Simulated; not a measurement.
Records of electronic-structure calculations.

## NiI2 (R-3m): Hubbard U and Hund's J by constrained RPA

The structure is trigonal, space group R-3m (No. 166). Conventional cell: a = 3.892 Å, b = 3.892 Å, c = 19.634 Å, α = 90.00°, β = 90.00°, γ = 120.00°. Nearest to Ni lie 6 I at 2.78 Å. Nearest to I lie 3 Ni at 2.78 Å. Farther neighbours and most contacts between anions are not listed.

```xyz
3
Lattice="-2.8612 -2.8612 -5.6133 -2.8612 -5.6133 -2.8612 -5.6133 -2.8612 -2.8612" Properties=species:S:1:pos:R:3 pbc="T T T"
Ni    0.0000    0.0000    0.0000
I    -2.8339   -2.8339   -2.8339
I    -8.5018   -8.5018   -8.5018
```

| Property | Result |
| --- | --- |
| method | DFT, LDA, plane waves, PAW (and 1 further level or step) |
| program | unnamed code |
| settings of one run | cutoff 420 eV, 12×12×12 k-mesh, smearing width 0.08 eV, default PAW, coordination {"Ni": "octahedral"}, magnetic state non-magnetic by constraint |
| cost | 2 runs, 10 min in all on 8 threads of Arm Neoverse V1, shared host (the runs of this entry) |
| notes | The database entry behind the starting cell differs from later determinations by our own check (an axis about 0.9 % short against later determinations). This run has no spin polarisation, although Ni can carry a moment. The cell and positions come from the Crystallography Open Database and are kept as given unless a step says otherwise. Limits: no spin polarisation; no spin-orbit coupling. The bands cross the Fermi level under this constraint, which need not be the crystal’s state: magnetic order, correlation or a lattice distortion may open a gap. |
| Ni eg | U 1.31 eV, U′ 0.78 eV, J 0.27 eV, bare V 11.5 eV |
| method | constrained RPA on non-magnetic LDA, 6×6×6 mesh, static; search for lower states off |

For Ni eg, screening cuts the on-site interaction from 11.53 eV to 1.31 eV. U − 2J differs from U′ by +0.00 eV, so the Kanamori relation holds well.

[Paths, hosts, dates, memory and timing lines, banners, echoed tables and standing remarks are left out of the program output.]

[Logs are printed without paths, hosts, clocks, repeated set-up lines and the standing remarks that a program may print on its own settings, such as how far it seeks lower states.]

[Runs of the session that timed out or met a known fault of the program may be left out.]

[Hosts, paths, dates, database ids (printed as entryN), source tags and the programs' standing remarks are cut or masked in the printed files.]
